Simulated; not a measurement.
**Band extrema and thermoelectric coefficients of Al2O3**

How do electrons and holes move in Al2O3? Find the band edges, their curvature and the transport coefficients against doping.

Calculated with an electronic-structure code; DFT PBEsol, scalar-relativistic, plane waves, PAW; PAW set soft_1.

This is a report of a sequence of runs, with most program output left out.

## Step 1: The starting structure

Symmetry: Cmcm, No. 63, orthorhombic system. The conventional cell has a = 2.674 Å, b = 8.954 Å, c = 7.045 Å, α = 90.00°, β = 90.00°, γ = 90.00°. Nearest to Al lie 6 O at 1.88 to 2.01 Å. Al has 6 O at 1.87 to 2.06 Å nearest. O has 4 Al at 1.88 to 2.06 Å nearest. O has 4 Al at 1.87 to 2.01 Å nearest. Farther neighbours and most contacts between anions are not listed.

## Step 2: A first look on a coarse mesh

A cheap first run: it tells metal from semiconductor and sets the mesh and the occupations of what follows.

File input.yaml:

```yaml
crystal:
  lattice:
    - [1.336959, -4.477065, 0.0]
    - [1.336959, 4.477065, 0.0]
    - [0.0, 0.0, 7.045032]
  atoms:
    - { symbol: Al, position: [0.0, 0.0, 0.5] }
    - { symbol: Al, position: [0.246019, 0.753981, 0.75] }
    - { symbol: Al, position: [0.753981, 0.246019, 0.25] }
    - { symbol: Al, position: [0.0, 0.0, 0.0] }
    - { symbol: O, position: [0.6332, 0.3668, 0.919938] }
    - { symbol: O, position: [0.892661, 0.107339, 0.75] }
    - { symbol: O, position: [0.3668, 0.6332, 0.080062] }
    - { symbol: O, position: [0.3668, 0.6332, 0.419938] }
    - { symbol: O, position: [0.107339, 0.892661, 0.25] }
    - { symbol: O, position: [0.6332, 0.3668, 0.580062] }
kpoints:
  mp_grid: { grid: [8, 8, 4] }
hamiltonian:
  xc: pbesol
  pseudopotentials: { kind: paw, paw: { folder: soft_1 }, xc_functional: pbe }
scf:
  occupations: { method: gaussian, width: 0.1 }
output:
  forces: true
  stress: true
  eigenvalues: true
basis:
  ecutwfc: 600.0
```

Run with:

```
dft run input.yaml --threads 4 --pin off --max-ram 16384MiB --backend cpu --events-out ev --progress --plain --runs-dir out
```

The job ended after 5.2 s (4 threads of Arm Neoverse V1, shared host; peak memory 0.6 GiB; 17 s of CPU time).

Numbers from this step:

```yaml
free_energy: -5476.2236 eV
pressure: -5.311 GPa
energy_per_atom: -547.6224 eV
volume_per_atom: 8.434 Å³/atom
vbm_k: 0, 0, 0
cbm_k: 0, 0, 0
gap_on_the_ground_state_mesh: 4.194 eV
direct_gap_on_the_ground_state_mesh: 4.194 eV
```

Force by atom:

| atom | x (eV/Å) | y (eV/Å) | z (eV/Å) | size |
| --- | --- | --- | --- | --- |
| Al1 | 0.000 | 0.000 | 0.000 | 0.000 |
| Al2 | 0.000 | 0.068 | 0.000 | 0.068 |
| Al3 | 0.000 | -0.068 | 0.000 | 0.068 |
| Al4 | 0.000 | 0.000 | 0.000 | 0.000 |
| O5 | 0.000 | -0.115 | 0.275 | 0.298 |
| O6 | 0.000 | 0.126 | 0.000 | 0.126 |
| O7 | 0.000 | 0.115 | -0.275 | 0.298 |
| O8 | 0.000 | 0.115 | 0.275 | 0.298 |
| O9 | 0.000 | -0.126 | 0.000 | 0.126 |
| O10 | 0.000 | -0.115 | -0.275 | 0.298 |

The cell starts stretched (-5.3 GPa), and the mesh shows a gap of 4.19 eV.

## Step 3: Relaxing the structure

Gaps and masses hang on the geometry, which is therefore relaxed at this level first.

input.yaml: that of step 2 with these lines changed.

```diff
@@ -22,3 +22,3 @@
 scf:
-  occupations: { method: gaussian, width: 0.1 }
+  occupations: { method: gaussian, width: 0.02 }
 output:
@@ -27,3 +27,12 @@
   eigenvalues: true
+  write_density: true
+  write_potential: true
+  elf: true
+  volumetric_format: npy
 basis:
   ecutwfc: 600.0
+relax:
+  adjacent_minimum: "off"
+  f_tol: 0.005
+  max_steps: 80
+  cell: { stress_tol: 0.05 }
```

It took 34 s on 4 threads; peak memory 0.64 GiB.

The steps of the relaxation:

| step | energy less that of the first step (eV) | largest force component (eV/Å) | pressure (GPa) | volume (Å³) |
| --- | --- | --- | --- | --- |
| 1 | 0.0000 | 0.2753 | -5.31 | 84.34 |
| 2 | -0.0393 | 0.0752 | -2.81 | 83.20 |
| 3 | -0.0535 | 0.1069 | 0.01 | 82.07 |
| 4 | -0.0551 | 0.0410 | 0.32 | 81.86 |
| 5 | -0.0557 | 0.0092 | 0.15 | 81.83 |
| 6 | -0.0557 | 0.0067 | 0.00 | 81.87 |
| 7 | -0.0557 | 0.0002 | 0.00 | 81.87 |
| 8* | -0.0555 | 0.0002 | 0.00 | 81.87 |

Relaxation steps marked * repeat the geometry before them on a plane-wave basis chosen anew for their cell, so energy and pressure can jump there.

Forces are held to the 8 operations that the run works with; a distortion that breaks them can't arise in this run.

| conventional cell, symmetrised | before | after | change |
| --- | --- | --- | --- |
| a (Å) | 2.674 | 2.663 | -0.4 % |
| b (Å) | 8.954 | 8.873 | -0.9 % |
| c (Å) | 7.045 | 6.930 | -1.6 % |
| volume (Å³/atom) | 8.43 | 8.19 | -2.9 % |

The atoms that moved most (Å, as changes of fractional coordinates times the final cell):

| atom | dx | dy | dz | length |
| --- | --- | --- | --- | --- |
| O5 | 0.000 | -0.023 | 0.024 | 0.033 |
| O7 | 0.000 | 0.023 | -0.024 | 0.033 |
| O10 | 0.000 | -0.023 | -0.024 | 0.033 |
| O8 | 0.000 | 0.023 | 0.024 | 0.033 |
| O9 | 0.000 | 0.022 | 0.000 | 0.022 |
| O6 | 0.000 | -0.022 | 0.000 | 0.022 |
| Al3 | 0.000 | 0.012 | 0.000 | 0.012 |
| Al2 | 0.000 | -0.012 | 0.000 | 0.012 |

The relaxed structure:

```cif
data_structure
_symmetry_space_group_name_H-M 'P 1'
_symmetry_Int_Tables_number 1
_cell_length_a 4.6318
_cell_length_b 4.6318
_cell_length_c 6.9297
_cell_angle_alpha 90.000
_cell_angle_beta 90.000
_cell_angle_gamma 146.585
_cell_volume 81.87
loop_
_atom_site_label
_atom_site_type_symbol
_atom_site_fract_x
_atom_site_fract_y
_atom_site_fract_z
_atom_site_occupancy
Al1 Al 0.00000 0.00000 0.50000 1
Al2 Al 0.24738 0.75262 0.75000 1
Al3 Al 0.75262 0.24738 0.25000 1
Al4 Al 0.00000 0.00000 0.00000 1
O5 O 0.63579 0.36421 0.92339 1
O6 O 0.89520 0.10480 0.75000 1
O7 O 0.36421 0.63579 0.07661 1
O8 O 0.36421 0.63579 0.42339 1
O9 O 0.10480 0.89520 0.25000 1
O10 O 0.63579 0.36421 0.57661 1
```

This step gave:

| Quantity | Value |
| --- | --- |
| free energy | -5476.2791 eV |
| pressure | -7.14e-4 GPa |
| energy per atom | -547.6279 eV |
| volume per atom | 8.187 Å³/atom |
| gap on the ground-state mesh | 4.480 eV |
| direct gap on the ground-state mesh | 4.480 eV |

ELF in the bc plane of the conventional cell at fractional x = 0.000, with atoms of Al and O within 0.2 Å of it. It is the smooth field of the valence electrons, not physical close to the nuclei.

Ten even steps from '0' (0.01) to '9' (0.83), each cell a mean:
```
0011001688632697797100100
0011111233212796697202453
3111110010001588895137898
4101100001000146652378899
5100001001000001111487579
4101100001000146652378899
3111110010001589995137998
0011111232112796697112464
0011001588632697797100100
0000003899972379995000000
0221004975883135652001100
4886314887983001111011111
7999732688851000100011112
8967862233210001100000002
8966962233210001100000002
7998732688851000100011112
4886313887983001111011111
0221004975883135652001100
0000003898972379995000000
```
Columns run along b (8.9 Å), rows up along c (6.9 Å), edges of the conventional cell, whose origin can differ from the input's. Atoms in or near the plane, at fractional coordinates: Al at (0.00, 0.00), Al at (0.75, 0.25), Al at (0.25, 0.75), Al at (0.00, 0.50), O at (0.36, 0.42), O at (0.10, 0.25), O at (0.64, 0.58), O at (0.64, 0.92), O at (0.90, 0.75), O at (0.36, 0.08).

Valence density in the bc plane of the conventional cell at fractional x = 0.000, with atoms of Al and O within 0.2 Å of it. It is the smooth field of the valence electrons, not physical close to the nuclei.

Values in e/Å³, 10 rows by 16 columns, each cell a mean:
```
0.1 0.2 0.2 0.1 0.2 0.5 0.5 0.2 0.5 3.3 6.4 1.6 0.2 0.1 0.2 0.2
0.2 0.1 0.2 0.1 0.1 0.1 0.1 0.1 0.2 1.3 2.3 0.8 0.3 1.0 2.3 1.0
0.2 0.1 0.1 0.1 0.1 0.2 0.2 0.1 0.1 0.2 0.4 0.3 0.4 2.5 6.5 2.3
0.2 0.2 0.2 0.1 0.1 0.2 0.1 0.1 0.3 2.0 3.8 1.1 0.2 0.6 1.3 0.7
0.1 0.2 0.2 0.1 0.3 0.9 0.9 0.3 0.4 2.8 5.3 1.4 0.2 0.1 0.2 0.1
0.1 0.2 0.2 0.1 0.8 5.2 4.9 0.8 0.2 0.4 0.5 0.3 0.1 0.2 0.2 0.1
0.6 2.1 1.5 0.3 0.5 1.9 1.8 0.4 0.1 0.1 0.2 0.1 0.1 0.2 0.2 0.2
1.2 5.8 4.0 0.6 0.2 0.4 0.3 0.1 0.1 0.1 0.2 0.1 0.1 0.1 0.1 0.1
0.4 1.2 0.8 0.2 0.6 3.1 3.0 0.5 0.1 0.1 0.2 0.1 0.1 0.2 0.2 0.2
0.1 0.2 0.1 0.1 0.7 4.4 4.1 0.8 0.3 0.7 1.0 0.4 0.1 0.2 0.2 0.1
```
Columns run along b (8.9 Å), rows up along c (6.9 Å), edges of the conventional cell, whose origin can differ from the input's. Atoms in or near the plane, at fractional coordinates: Al at (0.00, 0.00), Al at (0.75, 0.25), Al at (0.25, 0.75), Al at (0.00, 0.50), O at (0.36, 0.42), O at (0.10, 0.25), O at (0.64, 0.58), O at (0.64, 0.92), O at (0.90, 0.75), O at (0.36, 0.08).

Electrostatic potential energy in the bc plane of the conventional cell at fractional x = 0.000, with atoms of Al and O within 0.2 Å of it. With pseudopotentials it is smooth inside the atoms' cores, unlike the true potential.

Ten even steps from '0' (-30 eV) to '9' (15 eV), each cell a mean:
```
9668999988888840039999758
5578887899999830028999865
7788755579999972258998677
9987568668999998888873127
9987589858999999988860005
9987578658999998888872027
7788755579999973258998667
5578887889999840028999865
9668999988888840039999758
9758999831488885589999759
7568999500178899998898756
6678999610289999876678876
8634798865799999756657888
8200488899999999669966899
8200488899999999669966899
8634798865799999756657888
6678999610289999876678876
7568999500178899998898756
9758999831388885589999759
```
Columns run along b (8.9 Å; values clipped at the 3rd and 97th percentile), rows up along c (6.9 Å), edges of the conventional cell, whose origin can differ from the input's. Atoms in or near the plane, at fractional coordinates: Al at (0.00, 0.00), Al at (0.75, 0.25), Al at (0.25, 0.75), Al at (0.00, 0.50), O at (0.36, 0.42), O at (0.10, 0.25), O at (0.64, 0.58), O at (0.64, 0.92), O at (0.90, 0.75), O at (0.36, 0.08).

## Step 4: Tight relaxation

The runs that follow take small differences, which need a base closer to rest than an ordinary relaxation gives.

File input.yaml:

```yaml
crystal:
  lattice:
    - [1.3315660973, -4.4362975564, 0.0]
    - [1.3315660973, 4.4362975564, 0.0]
    - [0.0, 0.0, 6.929739055]
  atoms:
    - { symbol: Al, position: [0.0, 0.0, 0.5] }
    - { symbol: Al, position: [0.2473808146, 0.7526191854, 0.75] }
    - { symbol: Al, position: [0.7526191854, 0.2473808146, 0.25] }
    - { symbol: Al, position: [0.0, 0.0, 0.0] }
    - { symbol: O, position: [0.6357930181, 0.3642069819, 0.9233885777] }
    - { symbol: O, position: [0.8951956951, 0.1048043049, 0.75] }
    - { symbol: O, position: [0.3642069819, 0.6357930181, 0.0766114223] }
    - { symbol: O, position: [0.3642069819, 0.6357930181, 0.4233885777] }
    - { symbol: O, position: [0.1048043049, 0.8951956951, 0.25] }
    - { symbol: O, position: [0.6357930181, 0.3642069819, 0.5766114223] }
kpoints:
  mp_grid: { grid: [8, 8, 4] }
hamiltonian:
  xc: pbesol
  pseudopotentials: { kind: paw, paw: { folder: soft_1 }, xc_functional: pbe }
scf:
  occupations: { method: fixed }
output:
  forces: true
  stress: true
  eigenvalues: true
basis:
  ecutwfc: 600.0
relax:
  adjacent_minimum: "off"
  f_tol: 0.001
  max_steps: 60
  cell: { stress_tol: 0.01 }
```

Run time: 8.9 s. Hardware: 4 threads; peak memory 0.61 GiB; 35 s of CPU time.

Little changed from the start: no atom moved by 0.005 Å and no cell edge by 0.1 %.

This step gave:

| Item | Value |
| --- | --- |
| pressure | -7.15e-4 GPa |

## Step 5: Bands over the whole zone

A mesh of 12×12×6 points at fixed density shows where the extrema lie and feeds the interpolation.

input.yaml, the sections that differ from step 4:

```yaml
kpoints:
  mp_grid: { grid: [8, 8, 4] }
  band_path:
    path:
      - [[0.0, 0.0, 0.0], [-0.5, 0.5, 0.0], [-0.27252289, 0.72747711, 0.0]]
      - [[0.27252289, 0.27252289, 0.0], [0.0, 0.0, 0.0], [0.0, 0.0, 0.5], [0.27252289, 0.27252289, 0.5]]
      - [[-0.27252289, 0.72747711, 0.5], [-0.5, 0.5, 0.5], [-0.5, 0.5, 0.0]]
      - [[0.0, 0.0, 0.0], [0.0, 0.5, 0.0], [0.0, 0.5, 0.5], [0.0, 0.0, 0.5], [-0.5, 0.5, 0.5]]
    npoints: 8
scf:
  occupations: { method: gaussian, width: 0.01 }
  n_extra_bands: 16
output:
  eigenvalues: true
  boltztrap: { nscf_kmesh: [12, 12, 6] }
checkpoint:
  read: start.run
  write: ck
  compress: false
  write_wavefunctions: false
  write_every: 100000
# crystal, hamiltonian, basis: as in step 4
# relax: removed
```

The job ended after 14 s (4 threads; peak memory 0.69 GiB).

Numbers from this step:

```yaml
free_energy: -5476.2792 eV
```

Electronic bands along the path, in eV, zero at the Fermi level of the run; v1 is the highest filled band, c1 the lowest empty one:

| point | v4 | v3 | v2 | v1 | c1 | c2 | c3 | c4 |
| --- | --- | --- | --- | --- | --- | --- | --- | --- |
| Γ | -3.63 | -3.30 | -3.06 | -2.24 | 2.24 | 4.33 | 6.45 | 6.52 |
| halfway | -3.89 | -3.48 | -3.13 | -2.40 | 3.16 | 4.30 | 5.92 | 6.23 |
| Y | -3.83 | -3.39 | -2.90 | -2.75 | 4.11 | 4.30 | 5.82 | 5.87 |
| halfway | -4.40 | -4.11 | -3.08 | -2.65 | 5.44 | 5.58 | 6.32 | 7.04 |
| C0 | -4.31 | -4.27 | -3.86 | -3.04 | 4.16 | 4.80 | 6.41 | 6.67 |
| jump to Σ0 | -4.31 | -4.27 | -3.86 | -3.04 | 4.16 | 4.80 | 6.41 | 6.67 |
| halfway | -4.08 | -3.43 | -3.11 | -2.69 | 4.77 | 5.41 | 6.33 | 7.25 |
| Γ | -3.63 | -3.30 | -3.06 | -2.24 | 2.24 | 4.33 | 6.45 | 6.52 |
| halfway | -3.66 | -3.58 | -3.08 | -2.68 | 2.70 | 4.23 | 6.16 | 7.10 |
| Z | -3.56 | -3.56 | -3.11 | -3.11 | 3.60 | 3.60 | 6.51 | 6.51 |
| halfway | -3.63 | -3.63 | -2.90 | -2.90 | 4.90 | 4.90 | 7.21 | 7.21 |
| A0 | -4.15 | -4.15 | -2.92 | -2.92 | 4.97 | 4.97 | 6.40 | 6.40 |
| jump to E0 | -4.15 | -4.15 | -2.92 | -2.92 | 4.97 | 4.97 | 6.40 | 6.40 |
| halfway | -4.04 | -4.04 | -3.12 | -3.12 | 5.56 | 5.56 | 6.71 | 6.71 |
| T | -3.54 | -3.54 | -3.35 | -3.35 | 4.60 | 4.60 | 5.50 | 5.50 |
| halfway | -3.77 | -3.42 | -3.10 | -3.08 | 4.32 | 4.45 | 5.68 | 5.74 |
| Y | -3.83 | -3.39 | -2.90 | -2.75 | 4.11 | 4.30 | 5.82 | 5.87 |
| jump to Γ | -3.63 | -3.30 | -3.06 | -2.24 | 2.24 | 4.33 | 6.45 | 6.52 |
| halfway | -4.07 | -3.35 | -3.26 | -2.60 | 4.68 | 5.44 | 6.49 | 7.35 |
| S | -4.30 | -3.81 | -3.78 | -3.18 | 3.93 | 4.72 | 6.53 | 6.80 |
| halfway | -4.28 | -3.95 | -3.37 | -2.95 | 4.25 | 4.91 | 6.49 | 6.53 |
| R | -4.14 | -4.14 | -2.90 | -2.90 | 4.87 | 4.87 | 6.35 | 6.35 |
| halfway | -3.79 | -3.79 | -2.91 | -2.91 | 4.91 | 4.91 | 7.33 | 7.33 |
| Z | -3.56 | -3.56 | -3.11 | -3.11 | 3.60 | 3.60 | 6.51 | 6.51 |
| halfway | -3.55 | -3.55 | -3.17 | -3.17 | 4.07 | 4.07 | 6.06 | 6.06 |
| T | -3.54 | -3.54 | -3.35 | -3.35 | 4.60 | 4.60 | 5.50 | 5.50 |

The path shows a direct gap of 4.48 eV (valence top at Γ, conduction bottom at Γ).

## Step 6: Effective masses

Central differences along 13 directions give the curvature at each extremum. Two step lengths are used, which the caption names.

input.yaml, the sections that differ from step 5:

```yaml
kpoints:
  mp_grid: { grid: [8, 8, 4] }
output:
  eigenvalues: true
  eigenstates:
    kpoints:
      - [0.0, 0.0, 0.0]
      - [0.001695403, 0.001695403, 0.0]
      - [-0.005648469, 0.005648469, 0.0]
      - [0.0, 0.0, 0.008823218]
      - [-0.00279524, 0.005192902, 0.0]
      - [0.005192902, -0.00279524, 0.0]
      - [0.001198831, 0.001198831, 0.006238957]
      - [0.001198831, 0.001198831, -0.006238957]
      [... 98 more points cut here ...]
# crystal, hamiltonian, scf, basis, checkpoint: as in step 5
```

Elapsed: 9.1 s, on 4 threads; peak memory 0.6 GiB; 36 s of CPU time.

Numbers from this step:

```yaml
gap: 4.48 eV
least_direct_gap_at_the_extrema: 4.48 eV
```

Principal masses from central differences at 0.008 and 0.03 1/Å; none where several bands meet, where no mass tensor could be fitted or where the gap at the point is too small for a parabola. Band extrema:

| band | point | k1 | k2 | k3 | valleys in the zone | degeneracy | E - E_VBM (eV) | direct gap there (eV) | m1 (m_e) | m2 (m_e) | m3 (m_e) | DOS mass of one valley (m_e) | conductivity mass (m_e) | non-parabolicity (1/eV) |
| --- | --- | --- | --- | --- | --- | --- | --- | --- | --- | --- | --- | --- | --- | --- |
| conduction | Γ | 0 | 0 | 0 | 1 | 1 | 4.48 | 4.48 | 0.319 | 0.367 | 0.382 | 0.355 | 0.354 | - |
| valence | Γ | 0 | 0 | 0 | 1 | 1 | 0 | 4.48 | - | - | - | - | - | - |

Cartesian directions of the cell. Directional masses, by row:

| band | point | branch from the edge | offset from the edge (eV) | m along 100 (m_e) | m along 010 (m_e) | m along 001 (m_e) | m along 110 (m_e) | m along 101 (m_e) | m along 011 (m_e) | m along 111 (m_e) |
| --- | --- | --- | --- | --- | --- | --- | --- | --- | --- | --- |
| conduction | Γ | 1 | 0 | 0.319 | 0.383 | 0.367 | 0.348 | 0.342 | 0.374 | 0.354 |
| valence | Γ | 1 | 0 | - | 3.15 | 0.369 | 6.54 | 0.745 | 0.664 | 1 |

Band alignment, in eV, zero at the valence-band maximum:

|  | energy (eV) |
| --- | --- |
| conduction Γ | 4.48 |
| valence Γ | 0.00 |

The refined gap is 4.480 eV, within a few meV of the value on the ground-state mesh.

(Continued in part 2 of 2.)

[Launcher and loader lines and one remark on files are left out of these logs.]

[Logs are printed without paths, hosts, clocks, repeated set-up lines and the standing remarks that a program may print on its own settings, such as how far it seeks lower states.]

[Hosts, paths, dates, database ids (printed as entryN), source tags and the programs' standing remarks are cut or masked in the printed files.]
